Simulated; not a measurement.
# Ga_Al in AlN (F-43m), charge +1, part 2 of 2

Aim: the structure, spin and electronic states of Ga_Al in AlN (F-43m) with charge +1. The model is a cell of 54 host atoms with 1 Al taken out and 1 Ga put in.

Plane-wave PAW DFT, r2SCAN; relaxation and single points of a defect supercell at fixed charge in a uniform background.

So far: The starting structure; Relaxation, r2SCAN.

## 3. Single point

Level of this step: plane-wave PAW DFT, r2SCAN; single point of a charged defect supercell on the structure relaxed with r2SCAN; PAW set soft_1.

The relaxed structure is kept and the sampling changed to a 2×2×2 shifted mesh. This run also reports how far each state near the gap is spread, and the spin density at the nuclei.

The sampling is now a 2×2×2 shifted mesh.

qp1_M1.point/input.yaml

```yaml
crystal:
  checkpoint: "../qp1_M1.relax.run"
  host: checkpoint
total_charge: 1
basis:
  ecutwfc: 500
  xc_grid: 2
hamiltonian:
  xc: r2scan
  pseudopotentials: { kind: paw, paw: { folder: soft_1 } }
kpoints:
  mp_grid: { grid: [2, 2, 2], shift: [0.5, 0.5, 0.5] }
magnetization:
  spin_polarized: true
  initial_magnetization: 1
  spin_locking: { lock_magnetization: hard }
scf:
  occupations: { method: fermi_dirac, width: 0.01 }
  max_iter: 60
output:
  forces: true
  eigenvalues: true
  charged_corrections:
    epsilon: 4.64
    static_epsilon: 8.51
    defect_position: [0.333333, 0.666667, 0.666667]
  eigenstates: { localisation: true }
  populations: true
  efg: {}
  band_densities: [{ bands: [v1, v1] }, { bands: [c1, c1] }]
  write_density: true
  write_potential: true
  volumetric_format: npy
  elf: true
checkpoint:
  read: "../qp1_M1.relax.run"
  write: "../qp1_M1.point.run"
  compress: false
  write_wavefunctions: false
  write_every: 100000
```

The run is started by

```bash
$ dft run input.yaml --threads 4 --pin off --max-ram 7536MiB --backend cpu --events-out ev --progress --plain --runs-dir out
```

Numbers of over 12 decimals in the logs are rounded to 6 here.

What it wrote:

```text
[...]
crystal.checkpoint: the structure is that of <dir>, a `relax` run, at its step 14: its result, under r2scan at a charge of 1 e; 54 atoms read, 0 with a starting moment; crystal.structure_sha256 for this input is
[...]
Crystal: 54 atoms, lattice volume = 563.102 Å³
Basis set: ecut = 500 eV, 14331 PW (Γ), exchange–correlation on 144×144×144 points (8 copies of the dense FFT grid, shifted against one another)
Bands: 167, of which v1, the nominal top of the filled ones, is band 113 counted from 1 (112 counted from 0)
Symmetry: 1 space group operations
[...]
k-points: 4 of 8 (time reversal used)
[...]
Stability of the state it starts from, as read at its close in the collinear treatment: not read, because the mixer in use, unlike msr1, does not test its closes by its own steps (another_mixer); its run was given moments
Starting moments: Σ|m| = 1 μB on 54 of 54 sites; this step starts from the density that it was given
[...]
SCF iter  12: F=-28322.548897 eV  HF=-28322.548897 eV  |F-HF|=2.23e-9  |Δ(HF+E_count)|=   6.50e-9  Δρ=6.02e-7 (↑6.02e-7 ↓5.83e-7)  dr2=4.85e-9  dr2_τ=7.88e-11  dr2_m=1.12e-10  M=1.000 μB ∫|m|=1.149 μB  ethr=9.82e-12  ⟨swp⟩=5.0  Hψ=4978  notcnv=0
SCF 1 converged in 12 iterations: F = -28322.548897 eV  dr2 = 4.85e-9
[...]
this state was not tested for a lower state beside it, because the mixer in use, unlike msr1, does not test its closes by its own steps (another_mixer; see scf.mixing.algorithm and scf.lower_state_search)
SCF converged after 12 iterations
Magnetization: 1.0000 μB (113.0000 up, 112.0000 down)
Absolute magnetization: 1.1515 μB (∫|ρ↑−ρ↓|, with the PAW one-centre terms)
[...]
Per-site moments (μB) at R_I (Å): [(0.000146277, 0.779056), (0.019635, 0.777993), (9.537333213005932e-5, 0.778780), [... 51 left out ...]
Free energy (F): -28322.548897 eV
[...]
Internal energy: -28322.545463 eV  (E = F + TS)
E sigma→0 (E₀):  -28322.547180 eV
Entropy (-TS):   -0.003434 eV (-0.064 meV/atom)
Fermi energy:    6.766038 (↑ 8.957309, ↓ 6.766038) eV
[...]
--- Forces (eV/Å), atoms counted from 1 ---
  atom   1  Al     0.02052676     0.03342135     0.06031715
  atom   2  N     -0.02979183    -0.05452046    -0.07780525
  [... 15 atoms left out ...]
  atom  18  N      0.06767330     0.02438758    -0.15681371
  [... 2 atoms left out ...]
  atom  21  Al    -0.05490993    -0.00370362     0.08659633
  [... 1 atom left out ...]
  atom  23  Al    -0.00835956     0.02011316     0.09804786
  [... 6 atoms left out ...]
  atom  30  N      0.03666827     0.05387504    -0.15312889
  [... 3 atoms left out ...]
  atom  34  N      0.07364979     0.06386140    -0.11394636
  atom  35  Ga    -0.11005495    -0.08834685     0.14413222
  atom  36  N     -0.00081241    -0.00873451    -0.11216773
  [... 10 atoms left out ...]
  atom  47  Al    -0.00734350    -0.04573342     0.12732659
  [... 3 atoms left out ...]
  atom  51  Al    -0.01109955    -0.05818501     0.08654118
  [... 1 atom left out ...]
  atom  53  Al     0.01346759    -0.00664443     0.09778649
  [... 1 atom left out ...]
  max |Σ_I F_I| component: 2.24e-2 eV/Å
--- PAW observables at the nuclei: V_zz in 10²¹ V/m², potentials from the cell's mean, atoms counted from 1 ---
  [... 34 lines on atoms farther from the defect left out ...]
  atom  18  N  V_zz =    +2.390379   η = 0.3458   by run symmetry: allowed
            electrostatic potential = -516.322595 V   contact ρ = 1411.545982 e/Å³   contact ρ_s (e/Å³): all electrons +0.051765, valence +0.135899
  [... 4 lines on atoms farther from the defect left out ...]
  atom  21  Al V_zz =    +0.416935   η = 0.1766   by run symmetry: allowed
[...]
atom  23  Al V_zz =    -0.197152   η = 0.4315   by run symmetry: allowed
[...]
atom  30  N  V_zz =    +2.402621   η = 0.3429   by run symmetry: allowed
[...]
atom  34  N  V_zz =    +2.854468   η = 0.2327   by run symmetry: allowed
[...]
atom  35  Ga V_zz =    +1.808217   η = 0.5952   by run symmetry: allowed
[...]
atom  36  N  V_zz =    +1.485335   η = 0.2324   by run symmetry: allowed
[...]
atom  47  Al V_zz =    -0.191824   η = 0.6659   by run symmetry: allowed
[...]
atom  51  Al V_zz =    +0.420785   η = 0.1580   by run symmetry: allowed
[...]
atom  53  Al V_zz =    -0.194472   η = 0.3872   by run symmetry: allowed
[...]
--- Charged-cell corrections in eV (Makov–Payne, q = +1.000 e, ε = 4.640 of the electrons, 8.510 with the ions) ---
[...]
E_corr1          = +0.542727  (monopole, q²α_M/2εL)
  F Makov-Payne    = n/a  (the rows are of the electrons' constant alone; dft place-levels tells what screens the charge)
[...]
--- Band table (eV; the first three rows and the last of 8) ---
[...]
[... further k-points left out ...]
--- Löwdin populations: 54 sites ---
  site symbol       q [e]    m [muB]
     0     Al      1.8765    -0.0038
     1      N      6.0298     0.0272
  [... 15 atoms left out ...]
    17      N      5.9529     0.0796
  [... 2 atoms left out ...]
    20     Al      1.8741    -0.0076
  [... 1 atom left out ...]
    22     Al      1.8726    -0.0051
  [... 6 atoms left out ...]
    29      N      5.9529     0.0800
  [... 3 atoms left out ...]
    33      N      5.9474     0.0999
    34     Ga     12.1770    -0.0082
    35      N      5.9615     0.0567
  [... 10 atoms left out ...]
    46     Al      1.8729    -0.0062
  [... 3 atoms left out ...]
    50     Al      1.8740    -0.0076
  [... 1 atom left out ...]
    52     Al      1.8725    -0.0051
  [... 1 atom left out ...]
  spilling = 0.007276 (of n_electrons = 225.000000)
--- Band densities, each state counted as filled ---
  window                                       electrons  max residual (eV)  cut levels
  bands: [v1, v1]                    1.000000 + 1.000000             3.7e-6           0
  bands: [c1, c1]                    1.000000 + 1.000000             2.1e-4           0
```

Run time: 1.8 min. Hardware: 4 threads of Arm Neoverse V2, shared host; peak memory 3 GiB; 6.9 min of CPU time.

Reading the cycles: dr2 is the Hartree energy of the density residual (eV), the measure of convergence; HF is the Harris–Foulkes estimate of the energy, which meets the free energy F at convergence.

Under r2SCAN at a 2×2×2 shifted mesh the largest force component on this structure is 0.16 eV/Å, so it isn't at rest in these settings.

From eigenstates.tsv, first k-point; energies on the run's zero. The participation number counts the atoms that a state is spread over, of 54; bands count from 0.

| spin | band | energy (eV) | occupation | participation | largest share on | share |
| --- | --- | --- | --- | --- | --- | --- |
| down | 105 | 6.375 | 1.00 | 30.0 | N10 | 0.07 |
| down | 106 | 6.437 | 1.00 | 31.6 | N14 | 0.05 |
| down | 107 | 6.473 | 1.00 | 29.2 | N38 | 0.06 |
| down | 108 | 6.487 | 1.00 | 28.3 | N38 | 0.07 |
| down | 109 | 6.564 | 1.00 | 30.5 | N18 | 0.06 |
| down | 110 | 6.599 | 1.00 | 29.7 | N34 | 0.07 |
| down | 111 | 6.795 | 0.05 | 30.3 | N18 | 0.07 |
| down | 112 | 6.843 | 0.00 | 25.6 | N34 | 0.10 |
| down | 113 | 11.941 | 0.00 | 50.4 | Ga35 | 0.03 |
| down | 114 | 11.976 | 0.00 | 50.4 | Al11 | 0.03 |
| down | 115 | 11.978 | 0.00 | 50.4 | Al27 | 0.03 |
| up | 107 | 6.394 | 1.00 | 29.3 | N38 | 0.07 |
| up | 108 | 6.399 | 1.00 | 29.1 | N38 | 0.07 |
| up | 109 | 6.485 | 1.00 | 32.2 | N18 | 0.05 |
| up | 110 | 6.494 | 1.00 | 32.4 | N34 | 0.06 |
| up | 111 | 6.708 | 1.00 | 34.1 | N18 | 0.05 |
| up | 112 | 6.719 | 1.00 | 33.7 | N34 | 0.05 |
| up | 113 | 11.936 | 0.00 | 50.2 | Ga35 | 0.03 |
| up | 114 | 11.972 | 0.00 | 50.4 | Al33 | 0.03 |
| up | 115 | 11.975 | 0.00 | 50.4 | Al27 | 0.03 |
| up | 116 | 12.046 | 0.00 | 52.3 | Ga35 | 0.03 |
| up | 117 | 12.738 | 0.00 | 51.2 | Ga35 | 0.03 |

Löwdin populations of the atoms near the centre, and their excess over far atoms of the same element, which can also hold differences between inequivalent host sites (the log counts sites from 0):

| atom | distance from the centre (Å) | electrons | excess |
| --- | --- | --- | --- |
| Ga35 | 0.02 | 12.177 | - |
| N30 | 1.94 | 5.953 | -0.074 |
| N36 | 1.94 | 5.961 | -0.066 |
| N18 | 1.94 | 5.953 | -0.074 |
| N34 | 1.95 | 5.947 | -0.080 |
| Al51 | 3.09 | 1.874 | -0.002 |
| Al21 | 3.09 | 1.874 | -0.002 |
| Al53 | 3.10 | 1.873 | -0.004 |

The largest moments in the atoms' spheres: N34 0.07, N30 0.06, N18 0.06, N20 0.04, N50 0.04, N36 0.04 μB.

Contact couplings A = (2/3) μ0 ge μB gN μN ρs / (2S h), for each element's most abundant magnetic isotope:

| atom | isotope | distance from the centre (Å) | contact spin density (e/Å³) | A (MHz) |
| --- | --- | --- | --- | --- |
| Ga35 | 69Ga | 0.02 | -0.525 | -83.7 |
| Al21 | 27Al | 3.09 | -0.0744 | -12.9 |
| Al51 | 27Al | 3.09 | -0.0742 | -12.8 |
| Al25 | 27Al | 3.10 | -0.0712 | -12.3 |
| Al13 | 27Al | 3.11 | -0.0709 | -12.2 |
| Al33 | 27Al | 3.10 | -0.0623 | -10.8 |
| Al47 | 27Al | 3.10 | -0.0607 | -10.5 |
| Al5 | 27Al | 3.10 | -0.0606 | -10.5 |
| Al37 | 27Al | 5.34 | -0.0556 | -9.6 |
| Al31 | 27Al | 3.10 | -0.0546 | -9.4 |

Spin density in the ac plane at fractional y = 0.667, through the centre, with atoms of Al and Ga within 0.45 Å of it.

Ten even steps from '_' (-0.19 × 1e-2 e/Å³) to '@' (2.53 × 1e-2 e/Å³), each cell a mean:
```
____________________________________________________
....______________....______________________________
::::..____________..::....________........________..
::====::__________::====::..______..::--::..______..
..--**++::..______..--**==::..______..--==::..______
__..--**==::________..--==--..________..----::..____
____..--==::__..--..____::::::..________..::::..____
______..::..__..%%**______....____________......____
________________--++..______________________________
____________________________________________________
......__________..::::..__________........__________
..::::..________..--****::..______..::::::..________
..::--::..______..::##@@**::________..::--....______
____..::::..________::****--..________..::::..______
______..::....________..----::..________..::::..____
________......__________..::....__________......____
__________________________..________________________
__________________..________________..______________
......__________....::..__________..::::..__________
..::::..________..::----..________..--==::..________
..::----..________..--==--..______..::====::..______
____..--::..________..::--::..________..--==::..____
______..::....________..::::..__________..----..____
________....____________......____________..::..____
```
Columns run along a (9.3 Å), rows up along c (9.3 Å). Atoms in or near the plane, at fractional coordinates: Al at (0.00, 0.00), Al at (0.00, 0.33), Al at (0.00, 0.67), Al at (0.33, 0.00), Al at (0.33, 0.33), Ga at (0.33, 0.67), Al at (0.67, 0.00), Al at (0.67, 0.33), Al at (0.67, 0.67).

ELF in the ac plane at fractional y = 0.667, through the centre, with atoms of Al and Ga within 0.45 Å of it. It is the smooth field of the valence electrons, not physical close to the nuclei.

Values, 13 rows by 16 columns, each cell a mean:
```
0.13 0.16 0.27 0.28 0.13 0.11 0.14 0.24 0.28 0.18 0.10 0.12 0.20 0.28 0.24 0.10
0.72 0.74 0.43 0.12 0.16 0.57 0.76 0.61 0.24 0.11 0.48 0.75 0.69 0.35 0.10 0.33
0.75 0.80 0.74 0.35 0.19 0.41 0.74 0.79 0.71 0.27 0.43 0.79 0.79 0.76 0.40 0.27
0.37 0.77 0.75 0.41 0.11 0.10 0.37 0.70 0.79 0.43 0.08 0.52 0.79 0.80 0.64 0.05
0.06 0.21 0.40 0.28 0.15 0.05 0.10 0.28 0.41 0.25 0.05 0.06 0.32 0.48 0.39 0.06
0.56 0.56 0.30 0.09 0.15 0.25 0.27 0.25 0.12 0.11 0.39 0.59 0.50 0.21 0.09 0.27
0.75 0.81 0.75 0.42 0.17 0.55 0.73 0.70 0.49 0.17 0.50 0.79 0.80 0.68 0.27 0.32
0.55 0.81 0.80 0.76 0.18 0.36 0.79 0.80 0.81 0.39 0.19 0.70 0.80 0.81 0.62 0.10
0.09 0.41 0.63 0.63 0.15 0.07 0.28 0.62 0.66 0.37 0.05 0.14 0.53 0.65 0.53 0.05
0.32 0.32 0.21 0.15 0.14 0.28 0.33 0.25 0.17 0.14 0.22 0.33 0.29 0.19 0.14 0.17
0.75 0.81 0.65 0.26 0.21 0.65 0.81 0.73 0.39 0.13 0.50 0.79 0.79 0.54 0.16 0.34
0.68 0.80 0.80 0.69 0.19 0.51 0.80 0.79 0.77 0.33 0.32 0.77 0.79 0.80 0.53 0.18
0.19 0.64 0.76 0.74 0.18 0.11 0.48 0.74 0.76 0.40 0.06 0.32 0.72 0.76 0.62 0.05
```
Columns run along a (9.3 Å), rows up along c (9.3 Å). Atoms in or near the plane, at fractional coordinates: Al at (0.00, 0.00), Al at (0.00, 0.33), Al at (0.00, 0.67), Al at (0.33, 0.00), Al at (0.33, 0.33), Ga at (0.33, 0.67), Al at (0.67, 0.00), Al at (0.67, 0.33), Al at (0.67, 0.67).

Electrostatic potential energy in the ac plane at fractional y = 0.667, through the centre, with atoms of Al and Ga within 0.45 Å of it. With pseudopotentials it is smooth inside the atoms' cores, unlike the true potential.

Values in eV, 13 rows by 16 columns, each cell a mean:
```
 5 -5  6  8 -1  4 -2  1  9  2  1  3 -3  8  6 -2
 3  2  8  9  9  5  1  6  9  9  6  2  4  9  9  8
 6 -1  4  6  2  5  3  0  7  3  3  5 -3  6  4  2
 1  1  5  2 14 16  4  3  5 -4  4 -1  2  5 -3  2
13 -4  7  7  8 22 15  3  8 -1  8  8 -2  8  3  2
-2 -2  7 10  7  4  3  4  9  8  2 -2  0  8  9  4
 7  1  6  8  6  8  4  5  9  6  7  6  1  8  7  7
-1  0  1  2 -4 -2  1 -1  4 -4 -2  0 -1  3 -2 -3
14 -3  8  4  0 18 -1  5  8 -2 14  7  0  8  0  7
-1 -5  6  9  2 -1 -4  2  9  6 -1 -2 -3  8  8  0
 7  3  8  9  8  8  4  6  9  9  8  5  4  9  9  8
 2 -2  0  4 -3  0  1 -3  5 -2 -1  3 -4  4  0 -3
 8 -1  7  2  0 13 -1  5  6 -3 12  2  2  7 -2  8
```
Columns run along a (9.3 Å; values clipped at the 3rd and 97th percentile), rows up along c (9.3 Å). Atoms in or near the plane, at fractional coordinates: Al at (0.00, 0.00), Al at (0.00, 0.33), Al at (0.00, 0.67), Al at (0.33, 0.00), Al at (0.33, 0.33), Ga at (0.33, 0.67), Al at (0.67, 0.00), Al at (0.67, 0.33), Al at (0.67, 0.67).

From the caveats of place-levels on the r2SCAN run of this state at a 2×2×2 shifted mesh, each cut to its opening words:

- charge +1 (1 μB): it parts from the run at its places by a charge that spreads by about 2.7 Å along one vector (1.3 Å or more is wide), by its potential at epsilon 4.64, taken [...]
- charge +1 (1 μB): a band-filling correction moves a carrier to the host's band edge, which changes its energy by -0.198 eV
- charge +1 (1 μB): flagged: stability check not made

## 4. Results

| Quantity | Value |
| --- | --- |
| charge | +1 |
| total moment | 1.00 μB, locked in the input |
| energy gained in the first finished relaxation of this state as set up | 1.67 eV, from the randomly displaced start |
| largest displacement from the ideal sites | 0.06 Å |
| neighbours of Ga35 | N 1.93, N 1.93, N 1.94, N 1.96, Al 3.09, Al 3.09, Al 3.09, Al 3.09, Al 3.10, Al 3.10, Al 3.10, Al 3.10, Al 3.10, Al 3.11 Å |
| move of Ga35 off its site | 0.01 Å |
| states at the filling edge | filled in part |
| largest moment in an atom's sphere | 0.07 μB on N34 |

In words: At charge +1 the cell relaxes by 1.67 eV from its start (a figure that depends in part on that start) in its first finished relaxation; after the last one (r2SCAN) atoms stand up to 0.06 Å from the ideal sites. place-levels (r2SCAN) holds charge +1 at 1 μB, and puts (+1/0) at 0.00 eV (with band filling) above the valence top, with a gap of 3.92 eV. The energy fell by 1.672 eV from the randomly displaced start; against the sites as typed, N34 ends farthest off, by 0.06 Å, once the mean shift is taken out. Against a neutral run at the same places, place-levels reads the difference in charge as wide (2.69 Å where it is widest against the cell, wide from 1.31 Å); the carrier so read can be that of either run. Under r2SCAN at a 2×2×2 shifted mesh, some levels at the filling edge are filled in part, under a smearing of 0.01 eV. Under r2SCAN at a 2×2×2 shifted mesh, the place-levels run that reads this state adds a band-filling term of -0.20 eV, which it does where it finds carriers beyond a band edge of the host. Under r2SCAN the spin or a carrier reads as spread out; as far as it is, those hyperfine couplings shrink as the cell grows and aren't those of a centre alone. Keep in mind: r2SCAN makes the gap too small and tends to spread out bound carriers; force components of up to 0.16 eV/Å remain in a run at the final settings.

[Logs are printed without paths, hosts, clocks, repeated set-up lines and the standing remarks that a program may print on its own settings, such as how far it seeks lower states.]

[Hosts, paths, dates, database ids (printed as entryN), source tags and the programs' standing remarks are cut or masked in the printed files.]

[A defect's name tells the site on which it was built; relaxed atoms can leave that site.]

[For some hosts the program warned that the k-mesh of the response run may be too coarse for force constants and the static dielectric constant; such warnings are not shown here.]
